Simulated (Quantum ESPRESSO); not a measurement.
# Energy mapping worked by hand: FeClO

Can a spin model with two couplings foretell the energy of a further order of FeClO?

Calculated with Quantum ESPRESSO 7.5; PBE with U = 4.5 eV on Fe d (ortho-atomic projectors); plane waves with GBRV 1.5 PBE potentials, no spin-orbit coupling.

### 1. Set-up

Symmetry: Pmmn, No. 59, orthorhombic system. The conventional cell has a = 3.302 Å, b = 3.780 Å, c = 7.917 Å, α = 90.00°, β = 90.00°, γ = 90.00°. Nearest to Fe lie 4 O at 1.96 to 2.10 Å and 2 Cl at 2.37 Å. Cl has 2 Fe at 2.37 Å nearest. Nearest to O lie 4 Fe at 1.96 to 2.10 Å. Farther neighbours and most contacts between anions are not listed.

The cell comes from the Crystallography Open Database.

### 2. The parallel order

All energies count from this run.

pw.in reads:

```
&CONTROL
  calculation = 'scf'
  prefix = 'pwscf'
  outdir = './tmp'
  pseudo_dir = './pseudo'
  disk_io = 'nowf'
/
&SYSTEM
  ibrav = 0
  celldm(1) = 8
  nat = 6
  ntyp = 3
  ecutwfc = 40
  ecutrho = 280
  nbnd = 43
  occupations = 'smearing'
  smearing = 'fd'
  degauss = 0.00367493
  nspin = 2
  starting_magnetization(1) = 0.25
  starting_magnetization(2) = 0
  starting_magnetization(3) = 0
/
&ELECTRONS
  conv_thr = 1.2d-08
  electron_maxstep = 150
  mixing_beta = 0.3
/
ATOMIC_SPECIES
Fe     55.8450 fe_pbe_v1.5.uspp.F.UPF
Cl     35.4500 cl_pbe_v1.4.uspp.F.UPF
O      15.9990 o_pbe_v1.2.uspp.F.UPF
CELL_PARAMETERS alat
   0.7799844579393    0.0000000000000    0.0000000000000
   0.0000000000000    0.8928955938857    0.0000000000000
   0.0000000000000    0.0000000000000    1.8701202160828
ATOMIC_POSITIONS crystal
Fe      0.5000000000    0.0000000000    0.1156800000
Fe      0.0000000000    0.5000000000    0.8843200000
Cl      0.0000000000    0.0000000000    0.3300300000
Cl      0.5000000000    0.5000000000    0.6699700000
O       0.0000000000    0.0000000000    0.9516800000
O       0.5000000000    0.5000000000    0.0483200000
K_POINTS automatic
8 6 4 0 0 0
HUBBARD {ortho-atomic}
U Fe-3d 4.5000
```

Command:

```sh
> OMP_NUM_THREADS=1 mpirun -n 4 pw.x -nk 4 -in pw.in > pw.out
```

The log of the run:

```text
Program PWSCF v.7.5 starts
     [... lines left out ...]
     number of atoms/cell      =            6
     [... lines left out ...]
     number of electrons       =        58.00
     number of Kohn-Sham states=           43
     kinetic-energy cutoff     =      40.0000  Ry
     charge density cutoff     =     280.0000  Ry
     scf convergence threshold =      1.2E-08
     [... lines left out ...]
      8 Sym. Ops., with inversion, found ( 4 have fractional translation)
     [... lines left out ...]
     number of k points=    60  Fermi-Dirac smearing, width (Ry)=  0.0037
     [... lines left out ...]
     iteration # 12     ecut=    40.00 Ry     beta= 0.30
     [... lines left out ...]
     Magnetic moment per site  (integrated on atomic sphere of radius R)
     atom   1 (R=0.191)  charge= 12.8970  magn=  3.9233
     atom   2 (R=0.191)  charge= 12.8970  magn=  3.9233
     atom   3 (R=0.231)  charge=  5.1696  magn=  0.1934
     atom   4 (R=0.231)  charge=  5.1696  magn=  0.1934
     atom   5 (R=0.191)  charge=  5.4521  magn=  0.3943
     atom   6 (R=0.191)  charge=  5.4521  magn=  0.3943
     [... lines left out ...]
     Tr[ns(  1)] (up, down, total) =   4.98290  0.72838  5.71127
     [... lines left out ...]
     Tr[ns(  2)] (up, down, total) =   4.98290  0.72838  5.71127
     [... lines left out ...]
     the Fermi energy is     6.4840 ev
!    total energy              =    -631.78199825 Ry
     estimated scf accuracy    <          6.7E-09 Ry
     smearing contrib. (-TS)   =      -0.00000000 Ry
     [... lines left out ...]
     total magnetization       =    10.00 Bohr mag/cell
     absolute magnetization    =    10.01 Bohr mag/cell
     convergence has been achieved in  12 iterations
   JOB DONE.
```

Wall time 86 s (4 MPI ranks of Arm Neoverse V1, shared host); peak memory 0.83 GiB.

Spin moment in the atom's sphere by atom:

| atom | spin moment in the atom's sphere (μB) |
| --- | --- |
| Fe1 | 3.92 |
| Fe2 | 3.92 |
| Cl3 | 0.19 |
| Cl4 | 0.19 |
| O5 | 0.39 |
| O6 | 0.39 |

This step gave:

- smearing term TS: 2.83e-8 eV
- magnetization: 10 μB
- absolute magnetization: 10.01 μB
- final state: ferromagnetic

### 3. The orders used for the fit

The other orders were run with the same settings, on meshes that hold the same points. Free energies are divided by the number of Fe atoms; q is in fractions of the reciprocal vectors of the first run's cell.

```
              order  atoms   mesh  free energy (eV)   eV per Fe  largest moment (μB)
               F ++      6  8×6×4        -8595.8320  -4297.9160                 3.92
              AF +-      6  8×6×4        -8595.9243  -4297.9621                 3.90
AF q=(1/2,0,0) +-+-     12  4×6×4       -17191.8368  -4297.9592                 3.90
```

### 4. Counting neighbours

With E = −Σ J e_i·e_j over ordered pairs of unit vectors, turning a neighbour from parallel to opposed costs 2J a Fe atom. So an order lies 2 Σ n J over the parallel one, n being the opposed neighbours in each shell.

| shell | distance (Å) | neighbours | opposed in AF +- | opposed in AF q=(0,1/2,0) +-+- | opposed in AF q=(1/2,0,0) +-+- |
| --- | --- | --- | --- | --- | --- |
| J1 | 3.11 | 4 | 4 | 2 | 2 |
| J2 | 3.30 | 2 | 0 | 0 | 2 |
| J3 | 3.78 | 2 | 0 | 2 | 0 |

Only J1 and J2 are kept.

### 5. Solving

```
2 × 4 × J1 = -46.1 meV    (AF +-)
2 × 2 × J1 + 2 × 2 × J2 = -43.2 meV    (AF q=(1/2,0,0) +-+-)
J1 = -5.76 meV
J2 = -5.04 meV
```

### 6. The test

The couplings now give the orders that were left out:

```
2 × 2 × (-5.76) = -23.0 meV    (AF q=(0,1/2,0) +-+-)
```

The runs themselves:

| order | atoms | mesh | free energy (eV) | eV per Fe | largest moment (μB) | over the parallel order (meV) | foretold (meV) |
| --- | --- | --- | --- | --- | --- | --- | --- |
| AF q=(0,1/2,0) +-+- | 12 | 8×3×4 | -17192.1833 | -4298.0458 | 3.87 | -129.8 | -23.0 |

### 7. What came out

- J1 (Fe–Fe at 3.11 Å): -5.76 meV
- J2 (Fe–Fe at 3.30 Å): -5.04 meV
- largest miss on the orders left out: 107 meV

What this shows: The model misses the order left out by 107 meV, 82 % of the largest energy difference, so it fails: these couplings alone don't describe the crystal. The largest moment changes by 1.4 % between the orders. Shells that were dropped are folded into the couplings or show in the miss.

[Logs and program files are shortened in this print: banners, set-up blocks, solver, clock and traceback lines can be left out without a mark of their own.]

[Logs are printed without paths, hosts, clocks, repeated set-up lines and the standing remarks that a program may print on its own settings, such as how far it seeks lower states.]

[Hosts, paths, dates, database ids (printed as entryN), source tags and the programs' standing remarks are cut or masked in the printed files.]

[Where a cell is said to come from a database of computed structures, the database is the Materials Project.]
